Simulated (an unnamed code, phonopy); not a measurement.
## ZnS: static energy against volume, fitted and tested on a withheld row

The database entry behind the starting cell differs from later determinations by our own check (about 0.1 % short), so it need not match the best structure at ambient conditions.

System: ZnS, 1 Zn and 1 S in the cell, space group F-43m. From the study “ZnS (F-43m): phonons against volume”.

Method: DFT LDA, scalar-relativistic, plane waves, PAW; PAW set soft_1 (unnamed code). Settings shared by all rows: cutoff 420 eV.

Results; the value marked ? is withheld:

```csv
volume (Å³/atom),static energy (meV/atom)
18.018,4.74
18.296,1.15
18.575,0.00
18.854,?
19.132,4.29
19.504,11.50
```

Fit the rows given and predict the static energy at volume = 18.854 Å³/atom.

**Law.** Energy against volume follows the Birch–Murnaghan form, which is a polynomial in the Eulerian strain: second order (which fixes B′ at 4), a parabola in t = (V/18.854)^(−2/3) − 1. In symbols, E = c0 + c1 t + c2 t², with static energy in meV/atom.

**Fit.** Least squares on 5 rows gives c0 = 1.1011, c1 = -219.765 and c2 = 11011.6.

```csv
volume (Å³/atom),t,computed,fit,computed − fit
18.018,0.030698,4.74,4.732,0.008
18.296,0.02023,1.15,1.162,-0.012
18.575,0.0099886,0.00,0.005,-0.005
19.132,-0.0097107,4.29,4.274,0.016
19.504,-0.022343,11.50,11.508,-0.008
```

The slope vanishes at t = 0.009979, so the minimum lies at V = 18.854 × (1 + t)^(−3/2) = 18.58 Å³/atom. There B = V d²E/dV² = (4/9)(1 + t)² (d²E/dt²) / V = 86.1 GPa.

**Prediction.** At volume = 18.854 Å³/atom, t = 0, so the law predicts 1.101 meV/atom. The computed value is 1.11 meV/atom, 0.009 above the prediction. The row lies between fitted rows, so this is an interpolation. The miss is about equal to the rms residual of the fit, 0.011.

Measured cost of this study's runs, whether or not they are used above (unnamed code, LDA, ZnS, 2 atoms, cutoff 420 eV), all on 8 threads of Arm Neoverse V1, shared host:

| run | k-mesh | q-mesh | runs | wall time |
| --- | --- | --- | --- | --- |
| SCF | 6×6×6 | – | 1 | 0.92 s |
| cell relaxation | 10×10×10 | – | 1 | 3 s |
| cell relaxation | 12×12×12 | – | 1 | 2.4 s |
| DFPT phonons | 12×12×12 | 4×4×4 | 6 | 2 min each |
| SCF | 12×12×12 | – | 5 | 0.81 to 0.84 s each |

[Logs are printed without paths, hosts, clocks, repeated set-up lines and the standing remarks that a program may print on its own settings, such as how far it seeks lower states.]

[Hosts, paths, dates, database ids (printed as entryN), source tags and the programs' standing remarks are cut or masked in the printed files.]

[A step with changed settings may run another functional than the one named; its input shows which.]
